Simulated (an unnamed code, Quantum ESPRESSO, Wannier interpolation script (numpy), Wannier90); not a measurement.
# Spin Hall response of Tc, part 2 of 2

How well does Tc turn a charge current into a spin current?

Quantum ESPRESSO and Wannier90; PBE, plane waves, spinors with spin–orbit coupling; Wannier interpolation.

So far. Step 2 (The state with spin–orbit coupling): The run, held to time reversal, converged; its Fermi energy lies at 22.71 eV on this program's zero.

### Step 7. Check of the interpolation

Level of this step: PBE plane-wave DFT on spinors with spin-orbit coupling, PseudoDojo norm-conserving fully relativistic potentials; Wannier interpolation (Wannier90).

Before any sum the model is held against the path.

w.win

```
(the same file with)
geninterp = true
```

Started as:

```console
> OMP_NUM_THREADS=1 postw90.x w > geninterp.out
```

The program printed:

```text
[excerpt: banners, tables of k-points and intermediate centres left out]
                                    SYSTEM
                                    ------
                              Lattice Vectors (Ang)
                    a_1     2.740000   0.000000   0.000000
                    a_2    -1.370000   2.372910   0.000000
                    a_3     0.000000   0.000000   4.398000
                   Unit Cell Volume:      28.59479  (Ang^3)
                        Reciprocal-Space Vectors (Ang^-1)
                    b_1     2.293133   1.323941  -0.000000
                    b_2     0.000000   2.647882   0.000000
                    b_3     0.000000  -0.000000   1.428646
 *----------------------------------------------------------------------------*
 |   Site       Fractional Coordinate          Cartesian Coordinate (Ang)     |
 +----------------------------------------------------------------------------+
 | tc   1   0.33333   0.66667   0.25000   |   -0.00000   1.58194   1.09950    |
 | tc   2   0.66667   0.33333   0.75000   |    1.37000   0.79097   3.29850    |
 *----------------------------------------------------------------------------*
 *-------------------------------- POSTW90 -----------------------------------*
 |  Number of Wannier Functions               :                36             |
 |  Number of electrons per state             :                 1             |
 |  Scissor shift applied to conduction bands :             0.000             |
 |  Number of valence bands                   :       not defined             |
 |  Fermi energy (eV)                         :             0.000             |
 |  Output verbosity (1=low, 5=high)          :                 1             |
 |  Timing Level (1=low, 5=high)              :                 1             |
[... cut ...]
 *----------------------------------------------------------------------------*
 *----------------------------------------------------------------------------*
 *------------------------Generic Band Interpolation--------------------------*
 |  Compute Properties at given k-points      :                 T             |
 |  Calculate band gradients                  :                 F             |
 |  Write data into a single file             :                 T             |
 *----------------------------------------------------------------------------*
 *---------------------------------- K-MESH ----------------------------------*
 +----------------------------------------------------------------------------+
 |                    Distance to Nearest-Neighbour Shells                    |
 |                    ------------------------------------                    |
 |          Shell             Distance (Ang^-1)          Multiplicity         |
 |          -----             -----------------          ------------         |
 +----------------------------------------------------------------------------+
 | The b-vectors are chosen automatically                                     |
 | The following shells are used:                       1,  2                 |
 +----------------------------------------------------------------------------+
 |                        Shell   # Nearest-Neighbours                        |
 |                        -----   --------------------                        |
 |                          1               6                                 |
 |                          2               2                                 |
 +----------------------------------------------------------------------------+
 | Completeness relation is fully satisfied [Eq. (B1), PRB 56, 12847 (1997)]  |
 +----------------------------------------------------------------------------+
 |                  b_k Vectors (Ang^-1) and Weights (Ang^2)                  |
 |                  ----------------------------------------                  |
 |            No.         b_k(x)      b_k(y)      b_k(z)        w_b           |
 |            ---        --------------------------------     --------        |
 +----------------------------------------------------------------------------+
 |                           b_k Directions (Ang^-1)                          |
 |                           -----------------------                          |
 |            No.           x           y           z                         |
 |            ---        --------------------------------                     |
 +----------------------------------------------------------------------------+
 Reading restart information from file w.chk :
 written on   at 00:26:53 ... done
 *---------------------------------------------------------------------------*
 |                      Generic Band Interpolation routines                  |
 *---------------------------------------------------------------------------*
 |                                All done.                                  |
 *---------------------------------------------------------------------------*
 *===========================================================================*
 *===========================================================================*
 All done: postw90 exiting
```

Wannier model against the run's bands. Electronic bands along the path, in eV, zero at the Fermi level; # counts the bands kept:

| point | #9 | #10 | #13 | #14 | #15 | #16 | #17 | #18 |
| --- | --- | --- | --- | --- | --- | --- | --- | --- |
| Γ | -1.52 | -1.52 | -0.80 | -0.80 | -0.25 | -0.25 | -0.13 | -0.13 |
| halfway | -1.59 | -1.59 | -0.63 | -0.63 | 0.23 | 0.23 | 0.37 | 0.37 |
| M | -1.24 | -1.24 | -0.59 | -0.59 | 2.87 | 2.87 | 3.18 | 3.18 |
| halfway | -1.91 | -1.91 | -0.47 | -0.47 | 2.41 | 2.41 | 2.81 | 2.81 |
| K | -2.03 | -2.03 | -0.12 | -0.12 | 2.17 | 2.17 | 2.28 | 2.28 |
| halfway | -1.89 | -1.89 | -0.48 | -0.48 | 0.07 | 0.07 | 1.09 | 1.09 |
| Γ | -1.52 | -1.52 | -0.80 | -0.80 | -0.25 | -0.25 | -0.13 | -0.13 |
| halfway | -1.74 | -1.74 | -1.17 | -1.17 | 0.12 | 0.12 | 0.53 | 0.53 |
| A | -1.84 | -1.84 | -1.68 | -1.68 | -1.68 | -1.68 | 1.75 | 1.75 |
| halfway | -1.50 | -1.50 | -0.47 | -0.47 | -0.47 | -0.47 | 1.74 | 1.74 |
| L | 0.05 | 0.05 | 1.34 | 1.34 | 1.34 | 1.34 | 3.15 | 3.15 |

The same for DFT:

| point | #9 | #10 | #13 | #14 | #15 | #16 | #17 | #18 |
| --- | --- | --- | --- | --- | --- | --- | --- | --- |
| Γ | -1.52 | -1.52 | -0.80 | -0.80 | -0.25 | -0.25 | -0.13 | -0.13 |
| M | -1.24 | -1.24 | -0.59 | -0.59 | 2.87 | 2.87 | 3.18 | 3.18 |
| K | -2.03 | -2.03 | -0.12 | -0.12 | 2.17 | 2.17 | 2.28 | 2.28 |
| Γ | -1.52 | -1.52 | -0.80 | -0.80 | -0.25 | -0.25 | -0.13 | -0.13 |
| A | -1.84 | -1.84 | -1.67 | -1.67 | -1.67 | -1.67 | 1.75 | 1.75 |
| L | 0.05 | 0.05 | 1.34 | 1.34 | 1.34 | 1.34 | 3.12 | 3.12 |

This step gave:

```yaml
miss_along_the_path_near_the_fermi_energy_r_m_s: 0.0271 eV
miss_along_the_path_near_the_fermi_energy_largest: 0.2246 eV
```

### Step 8. Berry-phase sums

The spin Berry curvature peaks sharply where spin–orbit coupling splits states near the Fermi energy, so the sum is repeated on finer meshes, and a temperature smooths the occupation step.

A script takes Wannier90's subspace and gauge as they are, with no iterations of its own, and reads the exact spin matrices. Pairs of states closer than 0.02 eV are damped in the spin and orbital sums (the key broadening serves the optics alone). Meshes are rounded to multiples of the Wannier mesh, and the results are averaged over the point group, which imposes its zeros and equalities. 

berry.in

```
seed = w
model = wannier90
reduce_mesh = true
fermi_energy = 22.71373
temperature = 100
threads = 4
electrons = 14
meshes = 36 36 18  72 72 36  108 108 54
outer_window = 15.12 66.72
frozen_window = 15.12 25.71
broadening = 0.2
```

Started as:

```console
> python berry.py berry.in
```

The program printed:

```text
Wannier interpolation of Berry-phase quantities

 bands 74, functions 36, k-points 108 (6 6 3), neighbours 8
 states in the outer window: 68 to 72; frozen: 16 to 24
 subspace: Omega_I = 30.8171 A^2 [...]; least singular value of the projections 6.92e-02; [...]; share on the trial orbitals 0.9872
 total spread 52.9137 A^2
   n      centre (A)                     spread (A^2)
   1    0.0000    1.5819    1.0995     2.1603
   2    0.0000    1.5819    1.0995     2.1603
   3    0.0000    1.5819    1.0995     2.2311
   4    0.0000    1.5819    1.0995     2.2311
   5    0.0000    1.6601    1.0995     2.2600
   6    0.0000    1.6601    1.0995     2.2600
[...]
sums are averaged over 48 operations of the point group (24 with time reversal)
 Fermi level of the model for 14 electrons at 100 K: 22.6216 eV (-92 meV from the typed one)
 model ready after 9 s

 anomalous Hall conductivity at the Fermi level (S/cm)
   mesh            T = 0: yz          zx          xy    |  T: yz          zx          xy       seconds   points summed
   36   36   18          0.0         0.0         0.0  |         0.0         0.0         0.0      17.2     23328
   72   72   36          0.0         0.0         0.0  |         0.0         0.0         0.0      11.0     14364
  108  108   54          0.0         0.0         0.0  |         0.0         0.0         0.0      35.5     39960
 mesh 36 36 18: spin Hall z:xy x:yz y:zx     -98.3      -6.2     -87.0; orbital    5290.5    6662.9    5164.4; Nernst   0.000   0.000   0.000
 mesh 72 72 36: spin Hall z:xy x:yz y:zx    -134.1      10.6     -85.7; orbital    5314.1    6802.5    5099.9; Nernst   0.000   0.000   0.000
 mesh 108 108 54: spin Hall z:xy x:yz y:zx    -168.1     -44.6     -76.9; orbital    5297.8    6720.5    5093.1; Nernst   0.000   0.000   0.000
 largest part removed by the averaging on the shifted mesh 36 36 18 (noise of model and mesh): ahc 0, shc 16, ohc 170

 at the Fermi level, T = 100 K: states below 14.001, density of states 1.807 /eV a cell
[...]
plasma energies xx yy zz (eV):    7.188    7.188    8.674
[...]
spin Hall conductivity ((hbar/e) S/cm); rows current, columns field
   x         0.0        0.0        0.0
             0.0        0.0      -44.6
             0.0       76.9        0.0
   y         0.0        0.0       44.6
             0.0        0.0        0.0
           -76.9        0.0        0.0
   z         0.0     -168.1        0.0
           168.1        0.0        0.0
             0.0        0.0        0.0
 orbital (atom-centred) Hall conductivity ((hbar/e) S/cm); rows current, columns field
   x         0.0        0.0        0.0
             0.0        0.0     6720.5
             0.0    -5093.1        0.0
   y         0.0        0.0    -6720.5
             0.0        0.0        0.0
          5093.1        0.0        0.0
   z         0.0     5297.8        0.0
         -5297.8        0.0        0.0
             0.0        0.0        0.0
[...]
done after 73 s
```

Run time: 73 s. Hardware: 4 threads; peak memory 0.49 GiB; 4.7 min of CPU time.

Counting electrons on the dense mesh moves the Fermi energy by -92 meV from the typed one; the mesh and smearing of the self-consistent run and the miss of the model all enter. All sums of the script use the moved value.

The model follows the run's bands within 1.5 eV of the Fermi energy to 27 meV r.m.s. and 225 meV at worst, inside the 50 and 400 meV that were set as limits.

On the meshes from coarse to fine the spin Hall component z:xy at 100 K reads -98, -134 and -168 (hbar/e) S/cm. The last step changes it by about 20 %, so the sum is not converged.

T = 100 K, mesh [108, 108, 54]. Spin Hall conductivity against shift of the Fermi energy, zero at the neutral filling; values in (hbar/e) S/cm:

| shift of the Fermi energy (eV) | z:xy | x:yz | y:zx |
| --- | --- | --- | --- |
| -1.50 | -740 | -958 | -1030 |
| -1.40 | -795 | -1006 | -1168 |
| -1.35 | -780 | -989 | -1147 |
| -1.25 | -794 | -899 | -1009 |
| -1.20 | -766 | -767 | -871 |
| -1.10 | -439 | -670 | -779 |
| -1.00 | 118 | -421 | -412 |
| -0.95 | 292 | -298 | -251 |
| -0.85 | 178 | -300 | -417 |
| -0.75 | -42 | -458 | -542 |
| -0.70 | -117 | -414 | -478 |
| -0.60 | -185 | -260 | -234 |
| -0.55 | -53.7 | -260 | -114 |
| -0.45 | -140 | -350 | -333 |
| -0.35 | -174 | -276 | -350 |
| -0.30 | -231 | -291 | -380 |
| -0.20 | -285 | -278 | -334 |
| -0.10 | -289 | -115 | -145 |
| -0.05 | -212 | 93.7 | 30.8 |
| 0.00 | -168 | -44.6 | -76.9 |
| 0.05 | -141 | 19.6 | -100 |
| 0.10 | -175 | 83.1 | -90.6 |
| 0.20 | -188 | 89 | -9.8 |
| 0.30 | -188 | 87.1 | 51.5 |
| 0.35 | -150 | 122 | 111 |
| 0.45 | -118 | 172 | 235 |
| 0.55 | -118 | 129 | 256 |
| 0.60 | -143 | 59.4 | 203 |
| 0.70 | -159 | -7.5 | 135 |
| 0.75 | -179 | -94.6 | 34 |
| 0.85 | -160 | -108 | 18.8 |
| 0.95 | -127 | -111 | 19 |
| 1.00 | -107 | -95 | 18.6 |
| 1.10 | -64.1 | -92.4 | 17.5 |
| 1.20 | -9.1 | -103 | 24.1 |
| 1.25 | 14.3 | -59.9 | 34.3 |
| 1.35 | 74 | 48.8 | 54.8 |
| 1.40 | 99.2 | 61.7 | 49 |
| 1.50 | 132 | 20.1 | 49.4 |

Lorentzian half width 0.2 eV; sound only where both levels lie in the frozen window. Interband conductivity against photon energy:

| photon energy (eV) | Re xx = Re yy (S/cm) | Re zz (S/cm) |
| --- | --- | --- |
| 0.0000 | 3957 | 7057 |
| 0.2500 | 4781 | 6403 |
| 0.5000 | 6427 | 7143 |
| 0.7500 | 7327 | 6914 |
| 1.0000 | 7379 | 6332 |
| 1.2500 | 7451 | 6886 |
| 1.5000 | 8194 | 7782 |
| 1.7500 | 9656 | 8309 |
| 2.0000 | 10954 | 8473 |
| 2.2500 | 11564 | 9284 |
| 2.5000 | 11908 | 9636 |
| 2.7500 | 12345 | 9383 |
| 3.0000 | 13552 | 9918 |
| 3.2500 | 14885 | 11175 |
| 3.5000 | 15388 | 11773 |
| 3.7500 | 12908 | 11843 |
| 4.0000 | 10790 | 12196 |
| 4.2500 | 9305 | 12779 |
| 4.5000 | 8346 | 11400 |
| 4.7500 | 7947 | 9061 |
| 5.0000 | 7574 | 7467 |
| 5.2500 | 6660 | 6444 |
| 5.5000 | 5478 | 5685 |
| 5.7500 | 4767 | 5073 |
| 6.0000 | 4294 | 4564 |

### Step 9. Spin Hall conductivity by postw90

postw90 gives one component by its own formula, as a check of size and sign.

w.win

```
(the same file with)
berry = true
berry_task = shc
shc_method = qiao
berry_kmesh = 24 24 12
shc_alpha = 2
shc_beta = 3
shc_gamma = 1
kubo_adpt_smr = false
kubo_smr_fixed_en_width = 0.02
fermi_energy_min = 21.7137
fermi_energy_max = 23.7137
fermi_energy_step = 0.1
```

Started as:

```console
> OMP_NUM_THREADS=1 mpirun -n 4 postw90.x w > shc.out
```

The program printed:

```text
[excerpt: banners, tables of k-points and intermediate centres left out]
                                    SYSTEM
                                    ------
                              Lattice Vectors (Ang)
                    a_1     2.740000   0.000000   0.000000
                    a_2    -1.370000   2.372910   0.000000
                    a_3     0.000000   0.000000   4.398000
                   Unit Cell Volume:      28.59479  (Ang^3)
                        Reciprocal-Space Vectors (Ang^-1)
                    b_1     2.293133   1.323941  -0.000000
                    b_2     0.000000   2.647882   0.000000
                    b_3     0.000000  -0.000000   1.428646
 *----------------------------------------------------------------------------*
 |   Site       Fractional Coordinate          Cartesian Coordinate (Ang)     |
 +----------------------------------------------------------------------------+
 | tc   1   0.33333   0.66667   0.25000   |   -0.00000   1.58194   1.09950    |
 | tc   2   0.66667   0.33333   0.75000   |    1.37000   0.79097   3.29850    |
 *----------------------------------------------------------------------------*
 *-------------------------------- POSTW90 -----------------------------------*
 |  Number of Wannier Functions               :                36             |
 |  Number of electrons per state             :                 1             |
 |  Scissor shift applied to conduction bands :             0.000             |
 |  Number of valence bands                   :       not defined             |
 |  Fermi energy     :      21 steps from   21.714 to   23.714 eV             |
 |  Output verbosity (1=low, 5=high)          :                 1             |
 |  Timing Level (1=low, 5=high)              :                 1             |
[... cut ...]
 +----------------------------------------------------------------------------+
 | Completeness relation is fully satisfied [Eq. (B1), PRB 56, 12847 (1997)]  |
 +----------------------------------------------------------------------------+
 |                  b_k Vectors (Ang^-1) and Weights (Ang^2)                  |
 |                  ----------------------------------------                  |
 |            No.         b_k(x)      b_k(y)      b_k(z)        w_b           |
 |            ---        --------------------------------     --------        |
 +----------------------------------------------------------------------------+
 |                           b_k Directions (Ang^-1)                          |
 |                           -----------------------                          |
 |            No.           x           y           z                         |
 |            ---        --------------------------------                     |
 +----------------------------------------------------------------------------+
 Reading restart information from file w.chk :
 written on   at 00:26:53 ... done
 Reading overlaps from w.mmn in get_AA_R
 Reading spin matrices from w.spn in get_SS_R : Created
 Reading spin matrices from w.spn in get_SHC_R : Created
 Reading overlaps from w.mmn in get_SHC_R
 Properties calculated in module  b e r r y
   * Spin Hall Conductivity
     Qiao's SHC (Phys.Rev.B 98.214402)
     Fermi energy scan
 Calculation started
   k-points       wall      diff
 Interpolation grid: 24 24 12
 Using fixed smearing
       fixed smearing width    0.020 eV
 Output data files related to Spin Hall conductivity:
   * w-shc-fermiscan.dat
 All done: postw90 exiting
```

T = 0 K, mesh [24, 24, 12]. The spin Hall conductivity, x:yz by shift of the Fermi energy, zero at the Fermi energy typed for the model:

| shift of the Fermi energy (eV) | spin Hall conductivity, x:yz ((hbar/e) S/cm) |
| --- | --- |
| -1.000 | -236 |
| -0.900 | -146 |
| -0.800 | -1062 |
| -0.700 | -283 |
| -0.600 | 65 |
| -0.500 | -439 |
| -0.400 | -312 |
| -0.300 | -495 |
| -0.200 | 129 |
| -0.100 | 1918 |
| 0.000 | -114 |
| 0.100 | 592 |
| 0.200 | 264 |
| 0.300 | -132 |
| 0.400 | 4.1 |
| 0.500 | 104 |
| 0.600 | 174 |
| 0.700 | -261 |
| 0.800 | -40.2 |
| 0.900 | -309 |
| 1.000 | -36.2 |

The scan is centred on the Fermi energy typed for the model. At zero temperature and on this coarse mesh it is a rough check: at zero shift it gives -114, and the dense sum at 100 K gave -44.6 for this component, at a Fermi energy moved by -92 meV.

### Step 10. Outcome

```yaml
spin_hall_conductivity_z_xy_spin_current_field_at_100_k: -168 (hbar/e) S/cm
wannier_functions: 36, miss along the path 27 meV r.m.s. near the Fermi energy
```

**Reading.** The spin Hall conductivity z:xy is -168 (hbar/e) S/cm (in doubt, see below). In doubt: the spin Hall value (not converged in the mesh). Only the intrinsic part is computed; wherever there are carriers, scattering adds side-jump and skew parts of either sign.

[Logs and program files are shortened in this print: banners, set-up blocks, solver, clock and traceback lines can be left out without a mark of their own.]

[Logs are printed without paths, hosts, clocks, repeated set-up lines and the standing remarks that a program may print on its own settings, such as how far it seeks lower states.]

[Hosts, paths, dates, database ids (printed as entryN), source tags and the programs' standing remarks are cut or masked in the printed files.]

[Where a cell is said to come from a database of computed structures, the database is the Materials Project.]

[Lattice constants of own cells that a recipe calls measured were typed without a cited source.]

[This study's Quantum ESPRESSO runs used version 7.5.]
